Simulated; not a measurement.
**Do the potentials matter for GW? Rb2CdSe2O6 (R-3m) at Γ**

Aim: G0W0 levels of Rb2CdSe2O6 (R-3m) at Γ with PAW set soft_1, hard PAW, norm-conserving and all-electron data.

Main program and level: unnamed code; G0W0 on PBE, plane waves, several kinds of atomic data.

## Step 1: The starting structure

It takes space group R-3m (No. 166, trigonal). Conventional cell: a = 5.750 Å, b = 5.750 Å, c = 19.669 Å, α = 90.00°, β = 90.00°, γ = 120.00°. Nearest to Rb lie 9 O at 2.94 to 3.09 Å. Cd has 6 O at 2.34 Å nearest. Nearest to Se lie 3 O at 1.72 Å. Nearest to O lie 1 Se at 1.72 Å and 1 Cd at 2.34 Å and 3 Rb at 2.94 to 3.09 Å. Farther neighbours and most contacts between anions are not listed.

Geometry: measured cell, ions relaxed with PBE. The runs that relaxed it are not among those shown.

## Step 2: PAW set soft_1 data

Now the one-shot GW correction: screening in the RPA, then the self-energy of the levels asked for. This step takes PAW set soft_1 files.

This step: G0W0 on PBE, plane waves, PAW; PAW set soft_1.

The input, input.yaml:

```yaml
crystal:
  lattice:
    - [2.87515, 1.6599686265, 6.5561666667]
    - [-2.87515, 1.6599686265, 6.5561666667]
    - [0.0, -3.3199372529, 6.5561666667]
  atoms:
    - { symbol: Rb, position: [0.8022665693, 0.8022665693, 0.8022665693] }
    - { symbol: Rb, position: [0.1977334307, 0.1977334307, 0.1977334307] }
    - { symbol: Cd, position: [0.0, 0.0, 0.0] }
    - { symbol: Se, position: [0.6258540386, 0.6258540386, 0.6258540386] }
    - { symbol: Se, position: [0.3741459614, 0.3741459614, 0.3741459614] }
    - { symbol: O, position: [0.7448088786, 0.27651698, 0.7448088786] }
    - { symbol: O, position: [0.7448088786, 0.7448088786, 0.27651698] }
    - { symbol: O, position: [0.27651698, 0.7448088786, 0.7448088786] }
    - { symbol: O, position: [0.2551911214, 0.72348302, 0.2551911214] }
    - { symbol: O, position: [0.72348302, 0.2551911214, 0.2551911214] }
    - { symbol: O, position: [0.2551911214, 0.2551911214, 0.72348302] }
kpoints:
  mp_grid: { grid: [2, 2, 2] }
hamiltonian:
  xc: pbe
  pseudopotentials: { kind: paw, paw: { folder: soft_1 } }
scf:
  occupations: { method: fixed }
gw:
  n_empty_bands: 783
  ecut_chi: 150.0
  qp_bands: [v6, c3]
  qp_kpoints: [[0, 0, 0]]
  screening: { model: contour_deformation }
```

Launch:

```console
dft run input.yaml --threads 4 --pin off --max-ram 138240MiB --backend cuda --events-out ev --progress --plain --runs-dir out --devices 1 --max-vram 26GiB
```

Numbers of over 12 decimals in the logs are rounded to 6 here.

Output:

```text
GPUs: using 1 of 1 available (devices: 1).
Engine: dft, x86_64-unknown-linux-gnu
Pseudopotentials: kind: paw
Pseudopotential: Rb, paw, valence charge 9, recommended cutoff 420 eV (normal), soft_1/Rb.paw
Pseudopotential: Cd, paw, valence charge 20, recommended cutoff 420 eV (normal), soft_1/Cd.paw
Pseudopotential: Se, paw, valence charge 16, recommended cutoff 420 eV (normal), soft_1/Se.paw
Pseudopotential: O, paw, valence charge 6, recommended cutoff 420 eV (normal), soft_1/O.paw
Functional definition: PBE
  parameter kappa = 0.804
  parameter beta = 0.066725
  exchange = pbe_x(kappa = kappa, mu = beta*pi^2/3)
  correlation = pbe_c(beta = beta)
device memory: the entry about to start is reckoned to put 5.4 GiB on a device that reports 10.1 GiB free
GPU FFT provider: cuFFT
GPU libraries: cuBLAS 13.8.2, cuFFT 12.4.0, cuSOLVER 12.3.4
Crystal: 11 atoms, lattice volume = 187.742 Å³
Basis set: ecut = 420 eV, 3717 PW (Γ)
Bands: 64, of which v1, the nominal top of the filled ones, is band 53 counted from 1 (52 counted from 0)
Symmetry: 12 space group operations
Space group: R-3m (ITA 166), of the structure as read, at distance tolerance 5.7e-5 Å
k-points: 4 of 8
Non-local potential: Rb, projectors of the file, l = 0: 3, l = 1: 2, l = 2: 2
Non-local potential: Cd, projectors of the file, l = 0: 3, l = 1: 2, l = 2: 2, l = 3: 1
Non-local potential: Se, projectors of the file, l = 0: 2, l = 1: 2, l = 2: 3, l = 3: 1
Non-local potential: O, projectors of the file, l = 0: 2, l = 1: 2, l = 2: 1
PAW form: soft (Blöchl's): semilocal exchange-correlation on the pseudo side does not see the compensation charge
PAW one-centre angular grid: Rb, 110 points (default); XC on 64 Gauss nodes
PAW one-centre angular grid: Cd, 590 points (default); XC on 64 Gauss nodes
PAW one-centre angular grid: Se, 590 points (default); XC on 64 Gauss nodes
PAW one-centre angular grid: O, 110 points (default); XC on 64 Gauss nodes
Initial density: superposition of atomic densities (chi_scale 0.1, normalization cell, long waves kept (reshape's long-wave potential 0.06 eV rms))
Initial wavefunctions: pseudopotential atomic-orbital guess
GPU buffer pool allocated for 125000 grid points (all kernels)
GPU transforms: local potential and band sums: pruned to the plane-wave sphere, on 50×50×50
Functional: x = pbe(κ = 0.804, μ = 0.219515), c = pbe(β = 0.066725)
SCF iter   1: F=—  HF=-29140.343493 eV  |F-HF|=—  |Δ(HF+E_count)|=         —  Δρ=8.32e-2  dr2=2.59e1  ethr=3.10e-3  ⟨swp⟩=4.8  Hψ=822  notcnv=0  defer=27
preconditioner: auto → Resta (q_TF=auto, 2.480 Å⁻¹)  ε∞=3.8  [insulator: Δε(μ)=2.700 eV  Ē_g=13.922 eV  n_scr=46 (ndim 8)  ℏωp=23.3 eV  f_vac=0.022  ε∞_Penn≈3.8]
SCF iter   2: F=—  HF=-29132.777336 eV  |F-HF|=—  |Δ(HF+E_count)|=    7.57e0  Δρ=3.46e-2  dr2=4.71e0  ethr=3.10e-3  ⟨swp⟩=3.0  Hψ=554  notcnv=0  defer=30
SCF iter   3: F=—  HF=-29131.146117 eV  |F-HF|=—  |Δ(HF+E_count)|=    1.63e0  Δρ=1.11e-2  dr2=3.85e-1  ethr=3.10e-3  ⟨swp⟩=3.0  Hψ=557  notcnv=0  defer=30
SCF iter   4: F=—  HF=-29131.064453 eV  |F-HF|=—  |Δ(HF+E_count)|=   8.17e-2  Δρ=5.88e-3  dr2=8.21e-2  ethr=3.63e-4  ⟨swp⟩=3.0  Hψ=457  notcnv=0  defer=32
SCF iter   5: F=—  HF=-29131.056326 eV  |F-HF|=—  |Δ(HF+E_count)|=   8.13e-3  Δρ=3.94e-3  dr2=2.83e-2  ethr=7.74e-5  ⟨swp⟩=3.0  Hψ=468  notcnv=0  defer=35
SCF iter   6: F=—  HF=-29131.051173 eV  |F-HF|=—  |Δ(HF+E_count)|=   5.15e-3  Δρ=7.62e-4  dr2=1.12e-3  ethr=2.67e-5  ⟨swp⟩=2.5  Hψ=350  notcnv=0  defer=36
SCF iter   7: F=—  HF=-29131.052071 eV  |F-HF|=—  |Δ(HF+E_count)|=   8.98e-4  Δρ=1.88e-4  dr2=1.04e-4  ethr=1.06e-6  ⟨swp⟩=2.0  Hψ=501  notcnv=0  defer=35
SCF iter   8: F=—  HF=-29131.052111 eV  |F-HF|=—  |Δ(HF+E_count)|=   4.05e-5  Δρ=9.60e-5  dr2=2.03e-5  ethr=9.81e-8  ⟨swp⟩=2.0  Hψ=440  notcnv=0  defer=33
SCF iter   9: F=—  HF=-29131.052129 eV  |F-HF|=—  |Δ(HF+E_count)|=   1.77e-5  Δρ=3.60e-5  dr2=2.93e-6  ethr=1.92e-8  ⟨swp⟩=2.0  Hψ=445  notcnv=0  defer=20
SCF iter  10: F=—  HF=-29131.052131 eV  |F-HF|=—  |Δ(HF+E_count)|=   2.05e-6  Δρ=7.41e-6  dr2=1.59e-7  ethr=2.77e-9  ⟨swp⟩=2.0  Hψ=352  notcnv=0  defer=21
SCF iter  11: F=-29131.052131 eV  HF=-29131.052131 eV  |F-HF|=7.96e-9  |Δ(HF+E_count)|=   2.10e-7  Δρ=1.97e-6  dr2=7.74e-9  ethr=9.43e-11  ⟨swp⟩=11.5  Hψ=1098  notcnv=0
SCF 1 converged in 11 iterations: F = -29131.052131 eV  dr2 = 7.74e-9
[...]
device memory: the entry about to start is reckoned to put 6.9 GiB (of the 7.0 GiB reckoned in all, the device holds 0.1 GiB already) on a device that reports 16.4 GiB free
NSCF: frozen V_eff on 4 k-points
[...]
device memory: the entry about to start is reckoned to put 8.9 GiB on a device that reports 17.1 GiB free
NSCF: frozen V_eff on 4 k-points
G₀W₀ screening: q 1/4
[... further progress lines ...]
device memory: the entry about to start is reckoned to put 1.3 GiB on a device that reports 14.0 GiB free
NSCF: frozen V_eff on 1 k-points
device memory: the entry about to start is reckoned to put 1.3 GiB on a device that reports 14.3 GiB free
NSCF: frozen V_eff on 1 k-points
device memory: the entry about to start is reckoned to put 1.3 GiB on a device that reports 14.3 GiB free
NSCF: frozen V_eff on 1 k-points
SCF converged after 11 iterations
Free energy (F): -29131.052131 eV
Harris-Foulkes:  -29131.052131 eV  (|F-HF|=7.96e-9)
Internal energy: -29131.052131 eV  (E = F + TS)
E sigma→0 (E₀):  -29131.052131 eV
Fermi energy:    5.601621 eV
--- Per-component energies (eV) ---
  E_band       = -1532.025873
  E_kinetic    = 2035.533255
  E_local      = -14104.034877  (includes V_loc(G=0)·N_el)
  E_nonlocal   = 107.945445
  E_hartree    = 6443.819468
  E_xc         = -1005.412532
  E_vxc        = -1184.678091  (∫ρ·V_xc dr)
  E_paw        = -14580.925934  (= ΣΔE_a)
  E_vpaw       = -1274.433556  (= ΣTr[D̂ρ^β])
  E_aug_tail   = 0.004282  (compensation charges beyond the density's cutoff)
  E_ewald      = -8027.981240
  E_smearing   = -0.000000  (= −TS)
  E_closure    = -0.000000  (closes the sum)
  Σ components = -29131.052131   (vs F -29131.052131, Δ=0.00e0)
--- Band table (eV) ---
  k-point 0: bands = [... 49 lower, 5.3284, 5.4249, 5.4249, 5.4818, 9.4926, 10.3183, 10.3183, 10.9785, ... 7 higher]
  k-point 1: bands = [... 49 lower, 5.1302, 5.2936, 5.4511, 5.6016, 10.1867, 10.3376, 11.1019, 11.8973, ... 7 higher]
  k-point 2: bands = [... 49 lower, 5.1244, 5.4266, 5.4977, 5.5689, 10.1290, 10.4937, 11.0900, 11.8484, ... 7 higher]
  k-point 3: bands = [... 49 lower, 5.3356, 5.3607, 5.4484, 5.4582, 9.7724, 10.3448, 10.3999, 10.3999, ... 7 higher]
--- G₀W₀: contour deformation, 6 samples at zero and on the imaginary axis and 1 off it, 8 q-points, 783 empty bands' worth ---
  eigenvalues of the whole cell's RPA ε∞ on this k-mesh (on a slab, of 1 + 4πα/V) = 2.6727, 3.5161, 3.5161; static W/v taken at q = 0 is 0.302781
    ik  band        ε_KS         Σx   Σc(E_QP)       V_xc       Z   E_QP_lin       E_QP  E_QP is
     0    48      4.8837   -22.2711     3.2241   -17.8589  0.7657     3.6723     3.6956  root
     0    49      5.2577   -23.1934     3.4245   -18.6572  0.7617     4.1268     4.1461  root
     0    50      5.3284   -26.1485     4.7845   -20.3197  0.7400     4.2647     4.2840  root
     0    51      5.4249   -27.8315     4.3488   -22.4881  0.7543     4.4150     4.4304  root
     0    52      5.4249   -27.8315     4.3488   -22.4881  0.7543     4.4150     4.4304  root
     0    53      5.4818   -26.4157     4.7706   -20.6302  0.7408     4.4493     4.4670  root
     0    54      9.4926    -9.8562    -4.1875   -14.9272  0.8264    10.3832    10.3761  root
     0    55     10.3183   -10.9162    -3.4263   -15.3999  0.8045    11.3868    11.3757  root
     0    56     10.3183   -10.9162    -3.4263   -15.3999  0.8045    11.3868    11.3757  root
```

Wall time 13 s (1 × NVIDIA H100 80GB HBM3 (shared by 3 runs) with 4 threads of AMD EPYC 7R13 (Zen 3), shared host); peak memory 1.6 GiB.

Numbers from this step:

```
bands summed                                 : 836
RPA ε∞ on this mesh (eigenvalues)            : 2.673, 3.516, 3.516
plane waves in the screening matrix          : 781
q-points in the mesh                         : 8
least direct G0W0 gap on the computed points : 5.909 eV
```

## Step 3: Hard PAW data

This step: G0W0 on PBE, plane waves, PAW.

input.yaml: that of step 2 with these lines changed.

```diff
@@ -21,3 +21,3 @@
   xc: pbe
-  pseudopotentials: { kind: paw, paw: { folder: soft_1 } }
+  pseudopotentials: { kind: paw, source: dft }
 scf:
```

Output:

```text
GPUs: using 1 of 1 available (devices: 1).
[...]
GPU FFT provider: cuFFT
GPU libraries: cuBLAS 13.8.2, cuFFT 12.4.0, cuSOLVER 12.3.4
Crystal: 11 atoms, lattice volume = 187.742 Å³
Basis set: ecut = 930 eV, 12117 PW (Γ)
Bands: 64, of which v1, the nominal top of the filled ones, is band 53 counted from 1 (52 counted from 0)
[... 1 set-up line left out ...]
[...]
k-points: 4 of 8
[...]
GPU buffer pool allocated for 729000 grid points (all kernels)
[...]
SCF iter   1: F=—  HF=-29155.294958 eV  |F-HF|=—  |Δ(HF+E_count)|=         —  Δρ=8.74e-2  dr2=2.60e1  ethr=3.10e-3  ⟨swp⟩=7.8  Hψ=982  notcnv=0  defer=31
[...]
SCF iter  10: F=-29145.878535 eV  HF=-29145.878535 eV  |F-HF|=5.26e-9  |Δ(HF+E_count)|=   1.38e-6  Δρ=5.64e-6  dr2=6.16e-8  ethr=9.43e-11  ⟨swp⟩=16.5  Hψ=1802  notcnv=0
SCF 1 converged in 10 iterations: F = -29145.878535 eV  dr2 = 6.16e-8
[...]
NSCF: frozen V_eff on 4 k-points
[...]
WARN: eigensolver did not converge (k=3): 1 band(s) unlocked after 6 eigensolves, warm-restarted (20 sweeps on the last) at ethr=2.86e-11 eV (storage-precision floor; scheduled 1.00e-12 eV) (lowest unlocked band 839, counted from 0; max residual 2.03e-3 eV among the unlocked bands, 2.03e-3 eV over every band; other slots of this pass that fall short are told together in one closing line; warning suppressed until the next SCF loop or pass starts)
G₀W₀ screening: q 1/4
[... further progress lines ...]
[...]
SCF converged after 10 iterations
Free energy (F): -29145.878535 eV
[...]
Internal energy: -29145.878535 eV  (E = F + TS)
E sigma→0 (E₀):  -29145.878535 eV
Fermi energy:    5.885376 eV
[...]
--- Band table (eV) ---
  k-point 0: bands = [... 49 lower, 5.6161, 5.7110, 5.7110, 5.7698, 9.7826, 10.6000, 10.6000, 11.2727, ... 7 higher]
  k-point 1: bands = [... 49 lower, 5.4170, 5.5767, 5.7373, 5.8854, 10.4732, 10.6200, 11.3847, 12.1847, ... 7 higher]
  k-point 2: bands = [... 49 lower, 5.4114, 5.7100, 5.7841, 5.8522, 10.4152, 10.7763, 11.3743, 12.1372, ... 7 higher]
  k-point 3: bands = [... 49 lower, 5.6215, 5.6484, 5.7362, 5.7415, 10.0644, 10.6375, 10.6815, 10.6815, ... 7 higher]
[...]
band pass: the eigensolver left bands unlocked in 1 slot; of largest residual, k=3: 1 band unlocked, the lowest band 840 (counted from 1), max residual 2.03e-3 eV over all its bands; `*` marks the rows of those k-points, and any row can be off: every row's sums read bands of every k-point
[...]
0    48      5.1671   -22.2764     3.2015   -17.8617  0.7657     3.9295     3.9539  root
     0    49      5.5406   -23.1995     3.4003   -18.6594  0.7616     4.3805     4.4009  root
     0    50      5.6161   -26.1448     4.7507   -20.3127  0.7400     4.5139     4.5347  root
     0    51      5.7110   -27.8180     4.3008   -22.4729  0.7541     4.6497     4.6668  root
     0    52      5.7110   -27.8180     4.3008   -22.4729  0.7541     4.6497     4.6668  root
     0    53      5.7698   -26.4122     4.7357   -20.6239  0.7407     4.6982     4.7172  root
     0    54      9.7826    -9.8396    -4.2078   -14.9075  0.8265    10.6495    10.6427  root
     0    55     10.6000   -10.9219    -3.4481   -15.4075  0.8045    11.6481    11.6375  root
     0    56     10.6000   -10.9219    -3.4481   -15.4075  0.8045    11.6481    11.6375  root
```

It took 21 s on 1 × NVIDIA H100 80GB HBM3 (shared by 3 runs) with 4 threads; peak memory 2.5 GiB; 33 s of CPU time.

Numbers from this step:

```
bands summed                                 : 836
RPA ε∞ on this mesh (eigenvalues)            : 2.673, 3.515, 3.515
plane waves in the screening matrix          : 781
q-points in the mesh                         : 8
least direct G0W0 gap on the computed points : 5.926 eV
```

## Step 4: Norm-conserving data

This step: G0W0 on PBE, plane waves, norm-conserving pseudopotentials.

input.yaml: that of step 3 with these lines changed.

```diff
@@ -21,3 +21,3 @@
   xc: pbe
-  pseudopotentials: { kind: paw, source: dft }
+  pseudopotentials: { kind: nc }
 scf:
```

Output:

```text
GPUs: using 1 of 1 available (devices: 1).
[...]
GPU FFT provider: cuFFT
GPU libraries: cuBLAS 13.8.2, cuFFT 12.4.0, cuSOLVER 12.3.4
Crystal: 11 atoms, lattice volume = 187.742 Å³
Basis set: ecut = 1240 eV, 18619 PW (Γ)
Bands: 64, of which v1, the nominal top of the filled ones, is band 53 counted from 1 (52 counted from 0)
[... 1 set-up line left out ...]
[...]
k-points: 4 of 8
[...]
0    51      5.7159   -27.8224     4.3099   -22.4731  0.7539     4.6597     4.6766  root
     0    52      5.7159   -27.8224     4.3099   -22.4731  0.7539     4.6597     4.6766  root
     0    53      5.7807   -26.4175     4.7434   -20.6264  0.7405     4.7140     4.7329  root
     0    54      9.7911    -9.8667    -4.2029   -14.9485  0.8264    10.6770    10.6699  root
     0    55     10.5860   -10.9390    -3.4363   -15.4360  0.8041    11.6580    11.6468  root
     0    56     10.5860   -10.9390    -3.4363   -15.4360  0.8041    11.6580    11.6468  root
[key lines of the parts left out:]
SCF converged after 10 iterations
Free energy (F): -15618.844833 eV
Fermi energy:    5.879425 eV
```

Elapsed: 17 s, on 1 × NVIDIA H100 80GB HBM3 (shared by 3 runs) with 4 threads; peak memory 2.8 GiB.

Numbers from this step:

| Quantity | Value |
| --- | --- |
| bands summed | 836 |
| RPA ε∞ on this mesh (eigenvalues) | 2.672, 3.519, 3.519 |
| plane waves in the screening matrix | 781 |
| least direct G0W0 gap on the computed points | 5.937 eV |

## Step 5: All-electron data

This step: G0W0 on PBE, plane waves, all-electron datasets made for the crystal.

input.yaml: that of step 4 with these lines changed.

```diff
@@ -21,3 +21,3 @@
   xc: pbe
-  pseudopotentials: { kind: nc }
+  pseudopotentials: { kind: all_electron }
 scf:
```

Output:

```text
GPUs: using 1 of 1 available (devices: 1).
[...]
GPU FFT provider: cuFFT
GPU libraries: cuBLAS 13.8.2, cuFFT 12.4.0, cuSOLVER 12.3.4
Crystal: 11 atoms, lattice volume = 187.742 Å³
Basis set: ecut = 2805 eV, 63381 PW (Γ), exchange–correlation on 256×256×256 points (8 copies of the dense FFT grid, shifted against one another)
Bands: 143, of which v1, the nominal top of the filled ones, is band 119 counted from 1 (118 counted from 0)
[...]
0   117      8.0971   -27.8087     4.2979   -22.4678  0.7543     7.0373     7.0542  root
     0   118      8.0971   -27.8087     4.2979   -22.4678  0.7543     7.0373     7.0542  root
     0   119      8.1568   -26.4090     4.7355   -20.6218  0.7409     7.0862     7.1051  root
     0   120     12.1697    -9.8399    -4.2057   -14.9113  0.8267    13.0421    13.0354  root
     0   121     12.9873   -10.9164    -3.4474   -15.4070  0.8046    14.0412    14.0305  root
     0   122     12.9873   -10.9164    -3.4474   -15.4070  0.8046    14.0412    14.0305  root
[key lines of the parts left out:]
SCF converged after 11 iterations
Free energy (F): -459021.273614 eV
Fermi energy:    8.270828 eV
```

The job ended after 7.7 min (1 × NVIDIA H100 80GB HBM3 (shared by 3 runs) with 4 threads; peak memory 36 GiB; 29 min of CPU time).

Numbers from this step:

```
bands summed                                 : 902
RPA ε∞ on this mesh (eigenvalues)            : 2.673, 3.514, 3.514
plane waves in the screening matrix          : 781
least direct G0W0 gap on the computed points : 5.930 eV
```

## Step 6: The levels at Γ

PBE levels at Γ, in eV from the top filled level at Γ, which need not be the valence top:

```csv
band,PAW set soft_1,hard PAW,norm-conserving,all-electron
v6,-0.598,-0.603,-0.620,-0.605
v5,-0.224,-0.229,-0.244,-0.231
v4,-0.153,-0.154,-0.154,-0.154
v3,-0.057,-0.059,-0.065,-0.060
v2,-0.057,-0.059,-0.065,-0.060
v1,0.000,0.000,0.000,0.000
c1,4.011,4.013,4.010,4.013
c2,4.837,4.830,4.805,4.830
c3,4.837,4.830,4.805,4.830
```

G0W0 levels at Γ, in eV from the top filled level at Γ, which need not be the valence top:

```csv
band,PAW set soft_1,hard PAW,norm-conserving,all-electron
v6,-0.771,-0.763,-0.773,-0.762
v5,-0.321,-0.316,-0.325,-0.315
v4,-0.183,-0.183,-0.182,-0.183
v3,-0.037,-0.050,-0.056,-0.051
v2,-0.037,-0.050,-0.056,-0.051
v1,0.000,0.000,0.000,0.000
c1,5.909,5.925,5.937,5.930
c2,6.909,6.920,6.914,6.925
c3,6.909,6.920,6.914,6.925
```

Times are wall times on 1 × NVIDIA H100 80GB HBM3 (shared by 3 runs) with 4 threads of AMD EPYC 7R13 (Zen 3), shared host, good to a factor of about two.

```csv
data,cutoff (eV),plane waves,electrons,time,host memory (GiB)
PAW set soft_1,420,3717,106.0,13 s,1.6
hard PAW,930,12117,106.0,21 s,2.5
norm-conserving,1240,18619,106.0,17 s,2.8
all-electron,2805,63381,238.0,7.7 min,36
```

## Step 7: What came out

```json
{
  "PAW set soft_1": "direct gap at Γ 5.91 eV (start 4.01 eV)",
  "hard PAW": "direct gap at Γ 5.93 eV (start 4.01 eV)",
  "norm-conserving": "direct gap at Γ 5.94 eV (start 4.01 eV)",
  "all-electron": "direct gap at Γ 5.93 eV (start 4.01 eV)",
  "settings": "2×2×2 mesh, 783 empty bands, screening to 150 eV"
}
```

In words: Against the all-electron run, the direct G0W0 gap at Γ differs by −0.02 eV (PAW set soft_1), −0.005 eV (hard PAW) and +0.01 eV (norm-conserving), and the starting gap by −0.002, −0.0001 and −0.003 eV. The largest difference in any level is −0.02 eV, for c1 on PAW set soft_1 data. All runs share mesh, empty bands and screening cutoff, which are modest; harder data converge more slowly in bands, so part of the differences is basis error. A d shell, filled or nearly so, lies near the gap. One-shot GW converges very slowly in bands there, not always from below, and on a semilocal start the gap tends to come out low; starts rich in exact exchange can overshoot instead. The many-body steps are scalar-relativistic: spin-orbit coupling is not in them.

[Paths, hosts, dates, memory and timing lines, banners, echoed tables and standing remarks are left out of the program output.]

[Logs are printed without paths, hosts, clocks, repeated set-up lines and the standing remarks that a program may print on its own settings, such as how far it seeks lower states.]

[Runs of the session that timed out or met a known fault of the program may be left out.]

[Cells called generated may have been cut or substituted from an entry of the Crystallography Open Database or the Materials Project.]

[Hosts, paths, dates, database ids (printed as entryN), source tags and the programs' standing remarks are cut or masked in the printed files.]
